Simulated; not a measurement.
## Levels of the vacancy V_S in GaS (P6_3/mmc)

Aim: at which Fermi levels does V_S in GaS (P6_3/mmc) change its charge? The model is a cell of 128 host atoms with 1 S taken out.

Method: place-levels on PBE0 form with 0.163 exact exchange runs: charge-transition levels and formation energies with image-charge correction and potential alignment at the atomic sites.

The experiments to compare with:

“Photoelectric Properties of GaS1−xSex (0 ≤ x ≤ 1) Layered Crystals” (2024, pmc:11054839) reports for GaS, 2H beta layered hexagonal, by optical absorption, Tauc plot (layered crystal grown by chemical vapour transport with I2, 300 K): band gap (indirect gap from Tauc plot) 2.58 eV [Tauc extrapolation of room-temperature absorption; excitonic effects not separated].

Report form: the programs' logs are mostly left out.

In doubt: a hybrid run on one k-point (in some of the runs), which bears on gaps, levels and energies; the hybrid run may have settled on a false gap or state (in some of the runs), so the values of those runs are not to be relied on.

**1. The starting structure**

The cell holds 127 atoms: 64 Ga and 63 S. Its edges and angles: a = 14.274 Å, b = 14.274 Å, c = 16.023 Å, α = 90.0°, β = 90.0°, γ = 120.0°. It derives from GaS (space group P6_3/mmc). Nearest the centre at fractional (0.417, 0.583, 0.394): Ga41 at 2.33 Å, Ga80 at 2.33 Å, Ga49 at 2.33 Å, S85 at 3.57 Å, S46 at 3.57 Å, S93 at 3.57 Å, S14 at 3.57 Å, S22 at 3.57 Å.

Known beforehand: the electronic dielectric constant, (6.90, 6.90, 4.82), and the static one, (9.89, 9.89, 5.18), computed on the host (DFPT, PBEsol).

The cell's shortest repeat is 14.3 Å.

**2. What was run first**

Levels follow from differences of total energies between charge states, each relaxed by itself.

Each atom starts 0.08 Å or so off its site in a random direction: a symmetric start keeps its symmetry, and would miss off-centre moves and Jahn–Teller distortions. Forces are taken at one point at (¼, ¼, ¼). The cell holds 1 electron more than the neutral one, with a uniform background that keeps it neutral on the whole. The electron count is odd, so at least one spin is unpaired; this run locks the moment at 1 μB.

One state's input; the others differ in charge, spin, start and seed, and in occupations where the table says so.

qm1_M1.relax/input.yaml reads:

```yaml
crystal:
  lattice:
    - [3.56862319, 0.0, 0.0]
    - [-1.78431159, 3.09051834, 0.0]
    - [0.0, 0.0, 16.02250761]
  atoms:
    - { symbol: Ga, position: [0.333333, 0.666667, 0.32604] }
    - { symbol: Ga, position: [0.666667, 0.333333, 0.82604] }
    - { symbol: Ga, position: [0.666667, 0.333333, 0.67396] }
    - { symbol: Ga, position: [0.333333, 0.666667, 0.17396] }
    - { symbol: S, position: [0.333333, 0.666667, 0.89385] }
    - { symbol: S, position: [0.666667, 0.333333, 0.39385] }
    - { symbol: S, position: [0.666667, 0.333333, 0.10615] }
    - { symbol: S, position: [0.333333, 0.666667, 0.60615] }
  supercell: [4, 4, 1]
  defects: [{ vacancy: 53 }]
total_charge: -1
basis:
  ecutwfc: 420
  xc_grid: 2
hamiltonian:
  xc: pbesol
kpoints:
  mp_grid: { grid: [1, 1, 1], shift: [0.25, 0.25, 0.25] }
magnetization:
  spin_polarized: true
  initial_magnetization: 1
  spin_locking: { lock_magnetization: hard }
scf:
  occupations: { method: fixed }
  max_iter: 100
output:
  forces: true
  charged_corrections:
    epsilon: [6.9, 6.9, 4.82]
    static_epsilon: [9.89, 9.89, 5.18]
    defect_position: [0.416667, 0.583333, 0.393149]
relax:
  f_tol: 0.02
  max_steps: 60
  random_displacement: { amplitude: 0.08, seed: 7209 }
checkpoint:
  write: "../qm1_M1.relax.run"
  compress: false
  write_wavefunctions: true
  write_every: 100000
```

Run with:

```
$ dft run input.yaml --threads 32 --pin off --max-ram 131891MiB --backend cuda --events-out ev --progress --plain --runs-dir out
```

Exact exchange opens the gap and lessens the self-interaction that spreads bound carriers; this run is a single point that starts from the saved hybrid relaxation.

The run of this state that the levels use, under PBE0 form with 0.163 exact exchange:

qm1_M1.hyb/input.yaml reads:

```yaml
crystal:
  checkpoint: "../qm1_M1.hrelax.run"
  host: checkpoint
total_charge: -1
basis:
  ecutwfc: 420
  xc_grid: 2
hamiltonian:
  xc: { preset: pbe0, exx: 0.163 }
kpoints:
  mp_grid: { grid: [1, 1, 1] }
magnetization:
  spin_polarized: true
  initial_magnetization: 1
  spin_locking: { lock_magnetization: hard }
scf:
  occupations: { method: fixed }
  max_iter: 100
output:
  forces: true
  charged_corrections:
    epsilon: [6.9, 6.9, 4.82]
    static_epsilon: [9.89, 9.89, 5.18]
    defect_position: [0.416667, 0.583333, 0.393149]
  eigenvalues: true
  eigenstates: { localisation: true }
  efg: {}
checkpoint:
  read: "../qm1_M1.hrelax.run"
  write: "../qm1_M1.hyb.run"
  compress: false
  write_wavefunctions: false
  write_every: 100000
```

Relaxations under PBEsol at one point at (¼, ¼, ¼); times on 1 × NVIDIA GB200 with 32 threads of Arm Neoverse V2, shared host:

| charge | moment (μB) | occupations | outcome | steps | largest displacement against the far atoms (Å) | time |
| --- | --- | --- | --- | --- | --- | --- |
| −1 | 1 | fixed | converged | 10 | 0.62 | 19 s |
| 0 | 0 | fixed | converged | 5 | 0.33 | 7.8 s |
| +1 | 1 | fixed | converged | 5 | 0.24 | 12 s |
| +2 | 0 | fixed | converged | 12 | 0.45 | 17 s |

Relaxations under PBE0 form with 0.163 exact exchange at one point at (¼, ¼, ¼); times on 1 × NVIDIA GB200 with 32 threads of Arm Neoverse V2, shared host:

| charge | moment (μB) | occupations | outcome | steps | largest displacement against the far atoms (Å) | time |
| --- | --- | --- | --- | --- | --- | --- |
| −1 | 1 | fixed | converged | 3 | 0.62 | 1.8 min |
| 0 | 0 | fixed | converged | 3 | 0.32 | 58 s |
| +1 | 1 | fixed | converged | 6 | 0.15 | 4.4 min |
| +2 | 0 | fixed | converged | 3 | 0.43 | 68 s |

Single points under PBE0 form with 0.163 exact exchange at the zone centre alone; times on 1 × NVIDIA GB200 with 32 threads of Arm Neoverse V2, shared host:

```
charge  moment (μB)  occupations    outcome  time
    −1            1        fixed  converged  39 s
     0            0        fixed  converged  16 s
    +1            1        fixed  converged  39 s
    +2            0        fixed  converged  17 s
```

Distances (Å) from the ideal centre to the nearest atoms after relaxation with PBE0 form with 0.163 exact exchange:

```csv
charge,moment (μB),1.,2.,3.,4.,5.,6.
−1,1,Ga 1.78,Ga 2.11,Ga 2.12,S 3.40,S 3.40,S 3.42
0,0,Ga 2.07,Ga 2.09,Ga 2.09,S 3.43,S 3.44,S 3.45
+1,1,Ga 2.35,Ga 2.35,Ga 2.35,S 3.48,S 3.48,S 3.48
+2,0,Ga 2.74,Ga 2.75,Ga 2.75,S 3.54,S 3.54,S 3.54
```

**3. Levels against the band edges, PBEsol, one point at (¼, ¼, ¼)**

levels.relax.yaml reads:

```yaml
host:
  run: host.relax.run
states: [qm1_M1.relax.run, q0.relax.run, qp1_M1.relax.run, qp2.relax.run]
chemical_potentials:
  S:
    energy: -884.879081
    dataset: "<sha256 of the dataset>"
```

Run with:

```
$ dft place-levels levels.relax.yaml -- --threads 32 --pin off --max-ram 131891MiB
```

Wall time 0.19 s (32 threads of Arm Neoverse V2, shared host).

Under PBEsol the gap is 1.74 eV, (+2/+1) -0.46 (outside the gap) (with band filling), (+1/0) -0.04 (outside the gap) (with band filling), (0/−1) 1.31 eV.

**4. place-levels, PBEsol, a 2×2×2 shifted mesh**

The relaxed structure is kept and the sampling changed to a 2×2×2 shifted mesh.

qm1_M1.semi/input.yaml reads:

```yaml
crystal:
  checkpoint: "../qm1_M1.relax.run"
  host: checkpoint
total_charge: -1
basis:
  ecutwfc: 420
  xc_grid: 2
hamiltonian:
  xc: pbesol
kpoints:
  mp_grid: { grid: [2, 2, 2], shift: [0.5, 0.5, 0.5] }
magnetization:
  spin_polarized: true
  initial_magnetization: 1
  spin_locking: { lock_magnetization: hard }
scf:
  occupations: { method: fixed }
  max_iter: 100
output:
  forces: true
  charged_corrections:
    epsilon: [6.9, 6.9, 4.82]
    static_epsilon: [9.89, 9.89, 5.18]
    defect_position: [0.416667, 0.583333, 0.393149]
  eigenvalues: true
  eigenstates: { localisation: true }
  efg: {}
checkpoint:
  read: "../qm1_M1.relax.run"
  write: "../qm1_M1.semi.run"
  compress: false
  write_wavefunctions: false
  write_every: 100000
```

Wall time 21 s (1 × NVIDIA GB200 with 32 threads); peak memory 6.8 GiB.

levels.semi.yaml reads:

```yaml
host:
  run: host.semi.run
states: [qm1_M1.semi.run, q0.semi.run, qp1_M1.semi.run, qp2.semi.run]
geometry_from:
  qm1_M1.semi.run: qm1_M1.relax.run
  q0.semi.run: q0.relax.run
  qp1_M1.semi.run: qp1_M1.relax.run
  qp2.semi.run: qp2.relax.run
  host.semi.run: host.relax.run
chemical_potentials:
  S:
    energy: -884.879081
    dataset: "<sha256 of the dataset>"
```

Run with:

```
$ dft place-levels levels.semi.yaml -- --threads 32 --pin off --max-ram 131891MiB
```

Run time: 0.38 s. Hardware: 32 threads.

Under PBEsol the gap is 1.73 eV, (+2/+1) -0.44 (outside the gap) (with band filling), (+1/0) -0.04 (outside the gap) (with band filling), (0/−1) 1.40 eV; the stage before (PBEsol, at other k-points) gave a gap of 1.74 eV and levels within 0.08 eV of these.

**5. Placing the levels, PBE0 form with 0.163 exact exchange**

A charged cell interacts with its images and the background, and its potential has another zero than the host's. place-levels removes the first by a point-charge model, screened by the static dielectric constant since the ions have relaxed around the charge, and the second by comparing potentials at atoms far from the defect.

The host is a run of the defect-free crystal in the same cutoffs, grids and k-points, so that basis and sampling errors cancel in part in the differences. The host is run in a cell of 8 atoms on a matching mesh. Its band edges are searched through the zone by a band path, so the gap is smaller than, or equal to, that on the mesh.

levels.hyb.yaml reads:

```yaml
host:
  run: host.hyb.run
states: [qm1_M1.hyb.run, q0.hyb.run, qp1_M1.hyb.run, qp2.hyb.run]
geometry_from:
  qm1_M1.hyb.run: qm1_M1.hrelax.run
  q0.hyb.run: q0.hrelax.run
  qp1_M1.hyb.run: qp1_M1.hrelax.run
  qp2.hyb.run: qp2.hrelax.run
  host.hyb.run: host.hrelax.run
```

Run with:

```
$ dft place-levels levels.hyb.yaml -- --threads 32 --pin off --max-ram 131891MiB
```

Elapsed: 0.34 s, on 32 threads.

Under PBE0 form with 0.163 exact exchange the gap is 2.74 eV, (+2/+1) -0.04 (outside the gap), (+1/0) 0.19, (0/−1) 2.17 eV; the stage before (PBEsol, at other k-points) gave a gap of 1.73 eV and levels within 0.78 eV of these.

Levels between the charges placed, in eV above the valence top:

```csv
,gap (eV),(+2/+1),(+1/0),(0/−1)
PBE0 form with 0.163 exact exchange,2.74,-0.04,0.19,2.17
```

Corrections by state:

```
charge  moment (μB)  image terms and alignment (eV)  band filling (eV)                               ε used  over the lowest of its charge, as the program ranks them, band filling apart (eV)
    +2          0.0                           0.521                  -  principal values (5.18, 9.89, 9.89)                                                                              0.000
    +1          1.0                           0.087                  -  principal values (5.18, 9.89, 9.89)                                                                              0.000
     0          0.0                           0.000                  -                                    -                                                                              0.000
    −1          1.0                           0.294                  -  principal values (5.18, 9.89, 9.89)                                                                              0.000
```

From the program's caveats on the states, each cut to its opening words:

- charge +2, +1 (1 μB), −1 (1 μB): how wide its charge is, is not read beside other atoms or cores, and a band state would take no correction
- charge +2, +1 (1 μB), 0, −1 (1 μB): its only k-point is the zone centre, where a defect's energies can be off by tenths of an eV or more
- charge +2, +1 (1 μB), 0, −1 (1 μB): the runs asked with it sum their exact exchange in different ways (point_sum, exchange_by_convolution), which can shift its energy, forces and levels: set [...]
- charge +2: the far atoms show a dipole or second moment of the defect's charge, for which the correction takes or leaves out 0.063 eV: further moments aren't read, and [...]
- charge +1 (1 μB), 0, −1 (1 μB): its energy less the host's errs by more the larger the cell: their exchange is not summed between the same points
- charge +1 (1 μB): its displacements don't fall off away from the defect: farther atoms stand 0.012 Å off the host's places
- charge +1 (1 μB), −1 (1 μB): flagged: stability check not made
- charge 0, −1 (1 μB): its displacements don't fall off away from the defect: farther atoms stand 0.015 Å off the host's places

**6. Side by side**

Levels between neighbouring charges, in eV above each run's own valence top:

```
                                                        gap (eV)  (+2/+1)  (+1/0)  (0/−1)  GPU time a state at this stage (restarts are quicker than cold starts)
                       PBEsol, (¼, ¼, ¼) (relaxations)      1.74    -0.46   -0.04    1.31                                                                    14 s
                            PBEsol, 2×2×2 shifted mesh      1.73    -0.44   -0.04    1.40                                                                    15 s
PBE0 form with 0.163 exact exchange, zone centre alone      2.74    -0.04    0.19    2.17                                                                    28 s
```

**7. Summary of results**

| Property | Result |
| --- | --- |
| gap of the host | 2.74 eV (PBE0 form with 0.163 exact exchange) |
| level (plus 2/plus 1) | 0.04 eV below the valence top |
| level (plus 1/0) | 0.19 eV above the valence top |
| level (0/minus 1) | 2.17 eV above the valence top |
| lowest of the charges placed, just above the valence top (0.02 eV) | +1 |
| lowest of the charges placed, just below the conduction bottom (0.02 eV) | −1 |

In words: Of the charges placed (−1, 0, +1 and +2), the lowest changes at 0.19 eV (+1/0) and 2.17 eV (0/−1) above the valence top, in a gap of 2.74 eV. (+2/+1) lies 0.04 eV from a band edge, less than the doubt on such levels. Charges below −1 were not placed, so these runs say nothing of levels that involve them. States placed: +2 at 0 μB; +1 at 1 μB; 0 at 0 μB; −1 at 1 μB. Other spin states or structures, where not listed, weren't placed. Under PBEsol, the change of sampling (one point at (¼, ¼, ¼) against a 2×2×2 shifted mesh) moves a level by 0.08 eV, which is the scale of doubt on levels at the coarser sampling. At these k-points the host's energy lies 0.028 eV an atom over its dense-mesh value, so formation energies, which change the electron count of bands, can be off by tenths of an eV. Limits: force components of up to 0.16 eV/Å remain in a run at the final settings.

Computed beside measured:

| quantity | measured | PBEsol | PBE0 form with 0.163 exact exchange |
| --- | --- | --- | --- |
| band gap (least gap of the host) (eV) | 2.58 | 1.73 (-0.85 eV) | 2.74 (+0.16 eV) |

Measured values from pmc:11054839 (2024).

Verdict: For the band gap, of the levels listed nearest comes PBE0 form with 0.163 exact exchange (+0.16 eV) and farthest PBEsol (-0.85 eV). An optical gap can lie under the band gap by the exciton's binding. Zero-point and thermal motion shift the measured gap.

[Logs are printed without paths, hosts, clocks, repeated set-up lines and the standing remarks that a program may print on its own settings, such as how far it seeks lower states.]

[Hosts, paths, dates, database ids (printed as entryN), source tags and the programs' standing remarks are cut or masked in the printed files.]

[Where a table of states has a column of steps, it counts the stored structures, which are thinned; the runs took as many ionic steps or more.]

[A defect's name tells the site on which it was built; relaxed atoms can leave that site.]

[For some hosts the program warned that the k-mesh of the response run may be too coarse for force constants and the static dielectric constant; such warnings are not shown here.]
